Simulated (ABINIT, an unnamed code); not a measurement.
# A GW chain in ABINIT: CsI (Pm-3m), part 2 of 2

Wanted: ground state, empty states, screening and self-energy for CsI (Pm-3m).

ABINIT 10.8.3; PBE and many-body steps on it, plane waves. Known limits of the many-body steps: not at the basis limit; no spin-orbit coupling.

So far. Step 2 (Ground state): The gap is indirect, with the least direct gap 0.09 eV higher. Step 3 (Empty states on the mesh, 4×4×4 mesh, 578 bands): On this mesh the gap is 3.883 eV.

### Step 4. Screening, 4×4×4 mesh, 526 bands, screening to 326.5 eV

The RPA dielectric matrix is built and inverted for each q.

This step: RPA screening on PBE, plane waves, norm-conserving pseudopotentials.

Input file run.abi:

```
acell 3*1.0 Angstrom
rprim 
  4.566700000000 0.000000000000 0.000000000000
  0.000000000000 4.566700000000 0.000000000000
  0.000000000000 0.000000000000 4.566700000000
ntypat 2
znucl 55 53
natom 2
typat 1 2
xred 
  0.000000000000 0.000000000000 0.000000000000
  0.500000000000 0.500000000000 0.500000000000
pp_dirpath "pseudos"
pseudos "Cs.upf, I.upf"
ecut 31
ngkpt 4 4 4
nshiftk 1
shiftk 0 0 0
kptopt 1
chksymbreak 0
istwfk *1
occopt 1
irdwfk 1
optdriver 3
nband 526
ecuteps 12
inclvkb 2
awtr 1
symchi 1
indata_prefix "in"
outdata_prefix "out"
tmpdata_prefix "tmp"
```

Run with:

```sh
> OMP_NUM_THREADS=1 mpirun -n 4 abinit run.abi > log
```

Numbers of over 12 decimals in the logs are rounded to 6 here.

Log:

```text
.Version 10.8.3 of ABINIT. v10.8.2 released Aug 2026.

 Symmetries : space group Pm -3 m (#221); Bravais cP (primitive cubic)
[... echo of the input left out ...]
== DATASET  1 ==================================================================
-   mpi_nproc: 4, omp_nthreads: 1 (-1 if OMP is not activated)

--- !DatasetInfo
iteration_state: {dtset: 1, }
dimensions: {natom: 2, nkpt: 10, mband: 526, nsppol: 1, nspinor: 1, nspden: 1, mpw: 5400, }
cutoff_energies: {ecut:  31.0, pawecutdg:  -1.0, }
electrons: {nelect:   1.60000000E+01, charge:   0.00000000E+00, occopt:   1.00000000E+00, tsmear:   1.00000000E-02, }

 SCREENING: Calculation of the susceptibility and dielectric matrices

 Based on a program developped by R.W. Godby, V. Olevano, G. Onida, and L. Reining.
 Incorporated in ABINIT by V. Olevano, G.-M. Rignanese, and M. Torrent.
.Using double precision arithmetic ; gwpc =  8

[... cell and pseudopotentials left out ...]
--------------------------------------------------------------------------------

 ==== K-mesh for the wavefunctions ====
 Number of points in the irreducible wedge :    10
[... list of points left out ...]
 Together with 48 symmetry operations and time-reversal symmetry
 yields    64 points in the full Brillouin Zone.

 ==== Q-mesh for the screening function ====
 Number of points in the irreducible wedge :    10
[... list of points left out ...]
 Together with 48 symmetry operations and time-reversal symmetry
 yields    64 points in the full Brillouin Zone.

 setmesh: FFT mesh size selected  =    36x   36x   36
          total number of points  =        46656

 vcoul_init : cutoff-mode = AUXILIARY_FUNCTION
 q-points for optical limit:   1
     1)      0.000010    0.000020    0.000030

- screening: taking advantage of time-reversal symmetry
- Maximum band index for partially occupied states nbvw = 8
- Remaining bands to be divided among processors   nbcw = 518
- Number of bands treated by each node ~129

 Number of electrons calculated from density =   16.0000; Expected =   16.0000
 average of density, n =  0.024895
 r_s =    2.1245
 omega_plasma =   15.2200 [eV]

 calculating chi0 at frequencies [eV] :
  1    0.000000E+00    0.000000E+00
  2    0.000000E+00    1.521996E+01

--------------------------------------------------------------------------------
  q-point number  1        q = ( 0.000000, 0.000000, 0.000000) [r.l.u.]
--------------------------------------------------------------------------------
[... chi0 elements left out ...]
 For q-point:  0.000010 0.000020 0.000030
  dielectric constant =   3.1232
  dielectric constant without local fields =   3.8029

  Average fulfillment of the sum rule on Im[epsilon] for q-point    1 :    104.03  [%]
[... wings left out ...]
  q-point number  2        q = ( 0.250000, 0.000000, 0.000000) [r.l.u.]
--------------------------------------------------------------------------------
[... chi0 elements left out ...]
  Average fulfillment of the sum rule on Im[epsilon] for q-point    2 :    109.73  [%]

 [... 8 further q-points ...]
```

This step gave:

| Item | Value |
| --- | --- |
| ε∞ with local fields, on this mesh, along the program's q direction | 3.123 |
| the same without local fields | 3.803 |
| plasma frequency | 15.22 eV |
| plane waves in the screening matrix | 1309 |

Local fields lower ε∞ by 18 %.

### Step 5. Self-energy, 4×4×4 mesh, 526 bands, screening to 326.5 eV

The self-energy is evaluated for the states that the input lists, and the levels follow from it, in one-shot runs by the linearised quasiparticle equation.

This step: G0W0 on PBE, plane waves, norm-conserving pseudopotentials.

run.abi: that of step 4 with these lines changed.

```diff
@@ -23,8 +23,17 @@
 irdwfk 1
-optdriver 3
+optdriver 4
 nband 526
+gwcalctyp 0
+ecutsigx 31
+symsigma 1
+nkptgw 2
+kptgw 
+  0.5000000000 0.5000000000 0.0000000000
+  0.0000000000 0.0000000000 0.0000000000
+bdgw 
+  6 10
+  6 11
 ecuteps 12
-inclvkb 2
-awtr 1
-symchi 1
+irdscr 1
+ppmodel 1
 indata_prefix "in"
```

Log:

```text
.Version 10.8.3 of ABINIT. v10.8.2 released Aug 2026.

 Symmetries : space group Pm -3 m (#221); Bravais cP (primitive cubic)
[... echo of the input left out ...]
== DATASET  1 ==================================================================
-   mpi_nproc: 4, omp_nthreads: 1 (-1 if OMP is not activated)

--- !DatasetInfo
iteration_state: {dtset: 1, }
dimensions: {natom: 2, nkpt: 10, mband: 526, nsppol: 1, nspinor: 1, nspden: 1, mpw: 5400, }
cutoff_energies: {ecut:  31.0, pawecutdg:  -1.0, }
electrons: {nelect:   1.60000000E+01, charge:   0.00000000E+00, occopt:   1.00000000E+00, tsmear:   1.00000000E-02, }

 SIGMA: Calculation of the GW corrections

 Based on a program developped by R.W. Godby, V. Olevano, G. Onida, and L. Reining.
 Incorporated in ABINIT by V. Olevano, G.-M. Rignanese, and M. Torrent.
.Using double precision arithmetic ; gwpc =  8

[... cell and pseudopotentials left out ...]
--------------------------------------------------------------------------------

 ==== K-mesh for the wavefunctions ====
 Number of points in the irreducible wedge :    10
[... list of points left out ...]
 Together with 48 symmetry operations and time-reversal symmetry
 yields    64 points in the full Brillouin Zone.

 ==== Q-mesh for screening function ====
 Number of points in the irreducible wedge :    10
[... list of points left out ...]
 Together with 48 symmetry operations and time-reversal symmetry
 yields    64 points in the full Brillouin Zone.

 vcoul_init : cutoff-mode = AUXILIARY_FUNCTION
 q-points for optical limit:   1
     1)      0.000010    0.000020    0.000030
 setmesh: FFT mesh size selected  =    45x   45x   45
          total number of points  =        91125

 Number of electrons calculated from density =   16.0000; Expected =   16.0000
 average of density, n =  0.024895
 r_s =    2.1245
 omega_plasma =   15.2200 [eV]

 === KS Band Gaps ===
  >>>> For spin  1
   Minimum direct gap =   3.9685 [eV], located at k-point      :   0.0000  0.0000  0.0000
   Fundamental gap    =   3.8826 [eV], Top of valence bands at :   0.5000  0.5000  0.0000
                                       Bottom of conduction at :   0.0000  0.0000  0.0000
 SIGMA fundamental parameters:
 PLASMON POLE MODEL  1
 number of plane-waves for SigmaX                 5257
 number of plane-waves for SigmaC and W           1309
 number of plane-waves for wavefunctions          5257
 number of bands                                   526
 number of independent spin polarizations            1
 number of spinorial components                      1
 number of k-points in IBZ                          10
 number of q-points in IBZ                          10
 number of symmetry operations                      48
 number of k-points in BZ                           64
 number of q-points in BZ                           64
 number of frequencies for dSigma/dE                 9
 frequency step for dSigma/dE [eV]                0.25
 number of omega for Sigma on real axis              0
 max omega for Sigma on real axis  [eV]           0.00
 zcut for avoiding poles [eV]                     0.10

 EPSILON^-1 parameters (SCR file):
 dimension of the eps^-1 matrix on file           1309
 dimension of the eps^-1 matrix used              1309
 number of plane-waves for wavefunctions          5257
 number of bands                                   526
 number of q-points in IBZ                          10
 number of frequencies                               2
 number of real frequencies                          1
 number of imag frequencies                          1

 matrix elements of self-energy operator (all in [eV])

 Perturbative Calculation

--- !SelfEnergy_ee
iteration_state: {dtset: 1, }
kpoint     : [   0.500,    0.500,    0.000, ]
spin       : 1
KS_gap     :    4.255
QP_gap     :    6.132
Delta_QP_KS:    1.876
data: !SigmaeeData |
     Band     E0 <VxcDFT>   SigX SigC(E0)      Z dSigC/dE  Sig(E)    E-E0       E
        6   0.521 -10.693 -14.016   1.345   0.796  -0.257 -12.267  -1.574  -1.053
        7   0.521 -10.693 -14.016   1.345   0.796  -0.257 -12.267  -1.574  -1.053
        8   1.377 -11.175 -14.175   1.165   0.800  -0.250 -12.643  -1.468  -0.091
        9   5.632  -6.875  -3.183  -3.206   0.841  -0.189  -6.466   0.409   6.041
       10   6.310  -7.494  -3.617  -3.252   0.838  -0.193  -6.971   0.523   6.833

--- !SelfEnergy_ee
iteration_state: {dtset: 1, }
kpoint     : [   0.000,    0.000,    0.000, ]
spin       : 1
KS_gap     :    3.968
QP_gap     :    5.814
Delta_QP_KS:    1.846
data: !SigmaeeData |
     Band     E0 <VxcDFT>   SigX SigC(E0)      Z dSigC/dE  Sig(E)    E-E0       E
        6   1.291 -11.162 -14.184   1.172   0.800  -0.250 -12.643  -1.481  -0.190
        7   1.291 -11.162 -14.184   1.172   0.800  -0.250 -12.643  -1.481  -0.190
        8   1.291 -11.162 -14.184   1.172   0.800  -0.250 -12.643  -1.481  -0.190
        9   5.259  -6.867  -3.168  -3.267   0.843  -0.186  -6.503   0.365   5.624
       10   5.570  -6.929  -3.251  -3.155   0.839  -0.191  -6.490   0.439   6.009
       11   5.570  -6.929  -3.251  -3.155   0.839  -0.191  -6.490   0.439   6.009

== END DATASET(S) ==============================================================
================================================================================

 -outvars: echo values of variables after computation  --------
           etotal      0.0000000000E+00
            nband         526
             nkpt          10
          spgroup         221
 [... the other variables as echoed above ...]

 Calculation completed.
```

Numbers from this step:

| Quantity | Value |
| --- | --- |
| G0W0 gap on the points computed | 5.715 eV |
| starting gap on the mesh | 3.883 eV |
| k of the valence top | 0.5, 0.5, 0 |
| k of the conduction bottom | 0, 0, 0 |
| Z at the valence top | 0.8 |
| Z at the conduction bottom | 0.843 |
| least direct G0W0 gap on the computed points | 5.814 eV |

The gap on the mesh goes from 3.88 eV to 5.71 eV, a correction of +1.83 eV.

Limits: finite bands, cutoff and mesh; no spin-orbit coupling. v1 is the top filled band, c1 the lowest empty one. Levels before and after the correction, in eV, zero at the valence-band top of each column:

```csv
,conduction bottom,valence top
Kohn-Sham,3.88,0.00
G0W0,5.71,0.00
```

```csv
,level,energy (eV)
Kohn-Sham,(0.5 0.5 0) v3-v2,-0.856
Kohn-Sham,(0.5 0.5 0) v1,0.000
Kohn-Sham,(0.5 0.5 0) c1,4.255
Kohn-Sham,(0.5 0.5 0) c2,4.933
Kohn-Sham,Γ v3-v1,-0.086
Kohn-Sham,Γ c1,3.883
Kohn-Sham,Γ c2-c3,4.194
G0W0,(0.5 0.5 0) v3-v2,-0.962
G0W0,(0.5 0.5 0) v1,0.000
G0W0,(0.5 0.5 0) c1,6.132
G0W0,(0.5 0.5 0) c2,6.924
G0W0,Γ v3-v1,-0.099
G0W0,Γ c1,5.715
G0W0,Γ c2-c3,6.100
```

### Step 7. Outcome

```json
{
  "PBE gap": "3.88 eV, indirect",
  "G0W0 gap on the mesh": "5.71 eV",
  "GW settings": "4×4×4 mesh, 526 bands, screening to 326.5 eV, Godby-Needs plasmon pole",
  "known limits": "not at the basis limit; no spin-orbit coupling"
}
```

**Reading.** G0W0 moves the gap on the mesh from 3.88 eV to 5.71 eV (+1.83 eV), with Z of 0.80 and 0.84 at the edges. Local fields lower the RPA ε∞ on this mesh from 3.80 to 3.12. Only 2 of the mesh's irreducible points were corrected, so a valley elsewhere could overtake. Bands and cutoff are finite, so the gap is not at the basis limit. The miss can reach some tenths of an eV and take either sign; the mesh is an error of its own. In the G0W0 run levels were corrected at 2 k points alone, so a gap called «on the mesh» is the least over those, and an edge elsewhere would be missed. The many-body steps are scalar-relativistic: spin-orbit coupling is not in them.

[Paths, hosts, dates, memory and timing lines, banners, echoed tables and standing remarks are left out of the program output.]

[Logs are printed without paths, hosts, clocks, repeated set-up lines and the standing remarks that a program may print on its own settings, such as how far it seeks lower states.]

[Runs of the session that timed out or met a known fault of the program may be left out.]

[Hosts, paths, dates, database ids (printed as entryN), source tags and the programs' standing remarks are cut or masked in the printed files.]

[G0W0 gaps are taken among the corrected bands and points alone; a level outside them can change the order at an edge.]

[Where the unnamed code stands beside ABINIT at settings called matched, ABINIT's density can come from a denser mesh and the files from another edition; pairs whose starting gaps differed by over 0.03 eV were left out, so agreement reads better than it is.]
